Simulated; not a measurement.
# H (Cmce, 4 atoms in the cell): from the cell to its phonons, part 3 of 3

Aim: the vibrations of H (Cmce, 4 atoms in the cell), their spectra, and whether the structure is stable.

DFT PBEsol, scalar-relativistic, plane waves, PAW.

So far. Step 3 (Tight relaxation): The largest force component left is 0.33 meV/Å and the pressure is -0.001 GPa, within the tolerances set. The cell now holds 13.63 Å³/atom. Step 4 (Zone-centre response): Before it was imposed, the acoustic sum rule was missed by 4.0e-5 eV/Å² and the charge sum rule by 1.7e-5 e. Small misses are needed for a sound result but don't prove that mesh and cutoff are converged. The relaxed cell has a, b, c = 5.132, 4.608, 4.611 Å (conventional setting).

### 5. Response at finite wavevector

Stability and thermal properties need the whole zone. Linear response on a 2×2×2 q mesh gives force constants as far as a supercell of that size would, and the tensors from the zone-centre run are typed in so that the long-range dipole term is interpolated apart.

input.yaml

```yaml
crystal:
  lattice:
    - [2.5660881208, -2.303937772, 0.0]
    - [2.5660881208, 2.303937772, 0.0]
    - [0.0, 0.0, 4.6114171972]
  atoms:
    - { symbol: H, position: [0.9412888192, 0.0587111808, 0.0577974234] }
    - { symbol: H, position: [0.4412888192, 0.5587111808, 0.4422025766] }
    - { symbol: H, position: [0.5587111808, 0.4412888192, 0.5577974234] }
    - { symbol: H, position: [0.0587111808, 0.9412888192, 0.9422025766] }
kpoints:
  mp_grid: { grid: [6, 6, 6] }
hamiltonian:
  xc: pbesol
scf:
  occupations: { method: fixed }
output:
  eigenvalues: true
phonons:
  method: dfpt
  qmesh: [2, 2, 2]
  temperatures: { t_max: 1000, t_step: 50 }
  qpath:
    path:
      - [[0.0, 0.0, 0.0], [0.5, 0.5, 0.0], [0.45152938, 0.54847062, 0.0]]
      - [[-0.45152938, 0.45152938, 0.0], [0.0, 0.0, 0.0], [0.0, 0.0, 0.5], [-0.45152938, 0.45152938, 0.5]]
      - [[0.45152938, 0.54847062, 0.5], [0.5, 0.5, 0.5], [0.5, 0.5, 0.0]]
      - [[0.0, 0.0, 0.0], [0.0, 0.5, 0.0], [0.0, 0.5, 0.5], [0.0, 0.0, 0.5], [0.5, 0.5, 0.5]]
    npoints: 10
  non_analytic_term:
    high_frequency_dielectric_tensor: [[1.4112, 0.0, 0.0], [0.0, 1.5033, 0.0], [0.0, 0.0, 1.5028]]
    born_effective_charges:
      - { species: H, tensor: [[0.0, 0.0, 0.0], [0.0, 0.0, 0.0128], [0.0, 0.0122, 0.0]] }
      - { species: H, tensor: [[0.0, 0.0, 0.0], [0.0, 0.0, -0.0128], [0.0, -0.0122, 0.0]] }
      - { species: H, tensor: [[0.0, 0.0, 0.0], [0.0, 0.0, -0.0128], [0.0, -0.0122, 0.0]] }
      - { species: H, tensor: [[0.0, 0.0, 0.0], [0.0, 0.0, 0.0128], [0.0, 0.0122, 0.0]] }
    source: "zone-centre run at this cell"
```

The run is started by

```
$ dft run input.yaml --threads 4 --pin off --max-ram 7168MiB --backend cpu --events-out ev --progress --plain --runs-dir out
```

Numbers of over 12 decimals in the logs are rounded to 6 here.

Log:

```text
Warning: phonons: the dynamical matrix that this run interpolates holds no multipole term above the dipole-dipole one, and a site of this crystal is no centre of inversion, so its interpolated transverse optical and acoustic branches and sound speeds can stay off near Gamma, and the density of states and the thermodynamics with them. What a run solves at a wave vector of phonons.qpoints, Gamma apart, where the deck admits one, is free of this, and under fd what a larger phonons.supercell samples
[...]
Crystal: 4 atoms, lattice volume = 54.526 Å³
Basis set: ecut = 420 eV, 1081 PW (Γ), exchange–correlation on 48×48×64 points (8 copies of the dense FFT grid, shifted against one another)
Bands: 6, of which v1, the nominal top of the filled ones, is band 2 counted from 1 (1 counted from 0)
Symmetry: 8 space group operations
k-points: 52 of 216
[...]
SCF iter   1: F=—  HF=-62.470370 eV  |F-HF|=—  |Δ(HF+E_count)|=         —  Δρ=3.66e-3  dr2=5.06e-3  ethr=1.77e-3  ⟨swp⟩=3.2  Hψ=2002  notcnv=0  defer=89
[...]
SCF iter   6: F=-62.469657 eV  HF=-62.469657 eV  |F-HF|=4.55e-13  |Δ(HF+E_count)|=  6.45e-10  Δρ=6.96e-8  dr2=1.97e-12  ethr=1.00e-12  ⟨swp⟩=5.9  Hψ=1503  notcnv=0
SCF 1 converged in 6 iterations: F = -62.469657 eV  dr2 = 1.97e-12
[...]
DFPT response loops at q = (0, 0, 0) (fractional): preconditioner auto → none (the input reference at scf.mixing.eps_inf says where Resta's filter doesn't serve); β = 0.50; Broyden in place of MSR1
[...]
SCF converged after 6 iterations
Free energy (F): -62.469657 eV
[...]
Internal energy: -62.469657 eV  (E = F + TS)
E sigma→0 (E₀):  -62.469657 eV
Fermi energy:    -8.244856 eV
[...]
--- Band table (eV; the first three rows and the last of 52) ---
[...]
--- Phonons (Γ-DFPT): 3 representative perturbations + reference (Σ response iterations 11) ---
  ASR residual: 3.963e-5 → 0.000e0 eV/Å²; symmetrization residual: 1.233e-7 eV/Å²
  ASR residual per site (eV/Å²): 3.96e-5 3.96e-5 3.96e-5 3.96e-5
[...]
--- Phonons (arbitrary-q DFPT): 6 irreducible q on the 2×2×2 mesh ---
  q = [0.0000, 0.0000, 0.0000] (star 1, of the zone-centre solve; hermiticity 1.46e-8, symmetrization 1.48e-15): -0.00 -0.00 0.00 87.06 87.75 109.75 127.82 130.76 190.87 255.09 4220.58 4234.36
  q = [0.0000, 0.0000, -0.5000] (star 1, 3 solved perturbations on 68 of 216 k-point pairs; hermiticity 1.81e-7, symmetrization 9.05e-8): 60.85 60.85 79.36 79.36 88.76 88.76 149.94 149.94 197.07 197.07 4227.62 4227.62
[...]
sum rule: each row above includes the acoustic sum rule's correction from the zone centre's row sums; it moved no ω² by more than (3.29 cm⁻¹)²
  mesh force constants: q→R imaginary residual 4.58e-17; ASR residual 3.963e-5 → 0.000e0 eV/Å²; symmetrization residual 3.553e-15 eV/Å²
  interpolated dispersion: 115 rows × 12 modes
  density of states and harmonic sums: on the 18×18×14 q-mesh, interpolated from the force constants of a 2×2×2 supercell (with the dipole–dipole term of supplied tensors)
  largest difference from the sums on the solved wave vectors: F 1.25e-1 eV, S 1.54e-4 and C_V 3.47e-5 eV/K
  zero-point energy: 0.592943 eV/cell   skipped modes (ω ≤ 0): 140, of them read as no rigid motion or as one in doubt: 137 (1.700e-1 modes/cell left out, lowest -66.98 cm⁻¹)   left out of the sums: 1.42e-2 of the cell's modes: C_V's classical limit lies that fraction below 3 k_B per atom; for a crystal, a wire or a layer, F and S can be off by more, and a phonons.interpolated_qmesh denser along its periods is the remedy for the sampling
```

Run time: 5.7 s. Hardware: 4 threads of Arm Neoverse V2, shared host; peak memory 0.38 GiB; 20 s of CPU time.

Numbers from this step:

- lowest frequency on the path: -66.98 cm⁻¹
- highest frequency on the path or at a solved wavevector: 4236 cm⁻¹
- lowest mode on the q mesh (acoustic modes at Γ apart): -66.98 cm⁻¹

Frequencies (cm⁻¹) solved at each irreducible wavevector; negative means imaginary. Frequencies by wavevector, by row:

```
q in reciprocal lattice units  star  mode 1  mode 2  mode 3  mode 4  mode 10  mode 11  mode 12
                        0 0 0     1       0       0       0    87.1    255.1     4221     4234
                     0 0 -0.5     1    60.9    60.9    79.4    79.4    197.1     4228     4228
                     0 -0.5 0     2      64      64    89.6    89.6    187.3     4229     4229
                  0 -0.5 -0.5     2    61.3    61.3    68.8    68.8    182.2     4230     4230
                  -0.5 -0.5 0     1     -67    70.5    73.4    79.7      255     4226     4236
               -0.5 -0.5 -0.5     1    75.7    75.7    92.7    92.7    184.1     4231     4231
```

Interpolated from a 2×2×2 q mesh, rough between the solved points. The phonon branches at the labelled points (cm⁻¹):

```
     point  branch 1  branch 2  branch 3  branch 4  branch 9  branch 10  branch 11  branch 12
         Γ         0         0         0        87       191        255       4221       4234
   halfway        31        46        52        79       145        255       4223       4235
         Y       -67        70        73        80       155        255       4226       4236
   halfway       -67        71        73        80       156        254       4226       4236
        F0       -66        73        73        81       157        252       4226       4235
jump to Δ0       -66        73        73        81       157        252       4226       4235
   halfway       -33        64        81        85       187        196       4227       4231
         Γ         0         0         0        87       191        255       4221       4234
   halfway        33        43        48        79       180        239       4223       4232
         Z        61        61        79        79       197        197       4228       4228
   halfway        61        61        66        66       175        175       4230       4230
        B0        73        73        90        90       183        183       4231       4231
jump to G0        73        73        90        90       183        183       4231       4231
   halfway        75        75        92        92       184        184       4231       4231
         T        76        76        93        93       184        184       4231       4231
   halfway        20        72        81        82       144        234       4228       4234
         Y       -67        70        73        80       155        255       4226       4236
 jump to Γ         0         0         0        87       191        255       4221       4234
   halfway        23        45        56        83       178        235       4224       4233
         S        64        64        90        90       187        187       4229       4229
   halfway        64        64        72        72       184        184       4230       4230
         R        61        61        69        69       182        182       4230       4230
   halfway        55        55        69        69       189        189       4229       4229
         Z        61        61        79        79       197        197       4228       4228
   halfway        43        43        81        81       195        195       4229       4229
         T        76        76        93        93       184        184       4231       4231
```

Tetrahedra on a 18×18×14 mesh, mean over bins of 50 cm-1. Interpolated from a 2×2×2 q mesh, rough between the solved points. Phonon density of states against wavenumber; read off at these points:

```
wavenumber (cm⁻¹)  phonon density of states (1/cm⁻¹/cell)
              -75                                  4.0e-4
               75                                  0.0763
              225                                  0.0122
              375                                       0
              525                                       0
              675                                       0
              825                                       0
              975                                       0
             1125                                       0
             1275                                       0
             1425                                       0
             1575                                       0
             1725                                       0
             1875                                       0
             2025                                       0
             2125                                       0
             2275                                       0
             2425                                       0
             2575                                       0
             2725                                       0
             2875                                       0
             3025                                       0
             3175                                       0
             3325                                       0
             3475                                       0
             3625                                       0
             3775                                       0
             3925                                       0
             4075                                       0
             4225                                    0.04
```

Symmetry leaves 6 wavevectors to solve. The lowest mode among them, the acoustic zeros apart, lies at q = (-0.5, -0.5, 0) and is imaginary, 67.0i cm⁻¹, so the energy falls along it.

### 6. Another isotope

An isotope changes the mass and not the force constants, so no new electronic calculation is needed; the shifts show which modes move this element.

The same force constants with the mass of H changed from 1.008 to 2.014 u (phonopy, no LO-TO term). Both lists are sorted by frequency. Modes under 3 cm⁻¹ are left out. Isotope shifts, by row, the first 40 of 45 rows:

```
          q  rank  natural mass (cm⁻¹)  changed mass (cm⁻¹)
      0 0 0     4                87.06                61.59
      0 0 0     5                87.75                62.08
      0 0 0     6                109.8                77.64
      0 0 0     7                127.8                90.43
      0 0 0     8                130.8                 92.5
      0 0 0     9                190.9                  135
      0 0 0    10                255.1                180.5
      0 0 0    11                 4221                 2986
      0 0 0    12                 4234                 2996
   0 0 -0.5     1                60.85                43.05
   0 0 -0.5     2                60.85                43.05
   0 0 -0.5     3                79.36                56.14
   0 0 -0.5     4                79.36                56.14
   0 0 -0.5     5                88.76                62.79
   0 0 -0.5     6                88.76                62.79
   0 0 -0.5     7                149.9                106.1
   0 0 -0.5     8                149.9                106.1
   0 0 -0.5     9                197.1                139.4
   0 0 -0.5    10                197.1                139.4
   0 0 -0.5    11                 4228                 2991
   0 0 -0.5    12                 4228                 2991
   0 -0.5 0     1                63.99                45.27
   0 -0.5 0     2                63.99                45.27
   0 -0.5 0     3                89.62                 63.4
   0 -0.5 0     4                89.62                 63.4
   0 -0.5 0     5                 95.6                67.63
   0 -0.5 0     6                 95.6                67.63
   0 -0.5 0     7                139.9                98.94
   0 -0.5 0     8                139.9                98.94
   0 -0.5 0     9                187.3                132.5
   0 -0.5 0    10                187.3                132.5
   0 -0.5 0    11                 4229                 2992
   0 -0.5 0    12                 4229                 2992
0 -0.5 -0.5     1                61.26                43.33
0 -0.5 -0.5     2                61.26                43.33
0 -0.5 -0.5     3                68.75                48.64
0 -0.5 -0.5     4                68.75                48.64
0 -0.5 -0.5     5                  117                82.76
0 -0.5 -0.5     6                  117                82.76
0 -0.5 -0.5     7                132.8                93.94
```

With one element every mode shifts by -29.26 %.

### 7. What came out

* space group after relaxation (within 0.01 Å): Cmce
* volume per atom: 13.6 Å³
* gap on the k-mesh: 9.09 eV
* highest optical mode at the zone centre (no LO-TO term): 4234 cm⁻¹
* top of the zone-centre spectrum with the field: 4234 cm⁻¹
* lowest optical zone-centre mode: 87.1 cm⁻¹
* mean high-frequency dielectric constant: 1.47
* mean static dielectric constant: 1.50
* largest Born charge (third of the trace): 0 e
* lowest mode on the q mesh (acoustic modes at Γ apart): -67.0 cm⁻¹
* highest frequency on the path or at a solved wavevector: 4236 cm⁻¹
* imaginary modes on the 2×2×2 q mesh: yes

Modes are clearly imaginary (beyond 10i cm⁻¹) at 1 of the 6 irreducible wavevectors, most at q = (-0.5, -0.5, 0) (67.0i cm⁻¹), so this structure is not a minimum of the energy. The optical modes at Γ span 87 to 4234 cm⁻¹. The macroscopic field leaves the top of the zone-centre spectrum where it is. Lattice motion raises the mean dielectric constant from 1.472 to 1.499. Averaged over orientations, the strongest Raman line at 532 nm and 300 K is at 88 cm⁻¹. The q mesh stands for a supercell only 6.9 Å across, so branches between the solved wavevectors are rough. Molecules or layers are held here by dispersion, which a functional without a dispersion term lacks, so the volume and the soft modes are poorly fixed (LDA binds such crystals far too tightly, GGAs too loosely). The program warns that the interpolation holds no quadrupole term, so branches close to Γ can be off in this crystal. These are harmonic frequencies at zero temperature: anharmonic shifts, linewidths and thermal expansion are left out.

[Logs are printed without paths, hosts, clocks, repeated set-up lines and the standing remarks that a program may print on its own settings, such as how far it seeks lower states.]

[Hosts, paths, dates, database ids (printed as entryN), source tags and the programs' standing remarks are cut or masked in the printed files.]
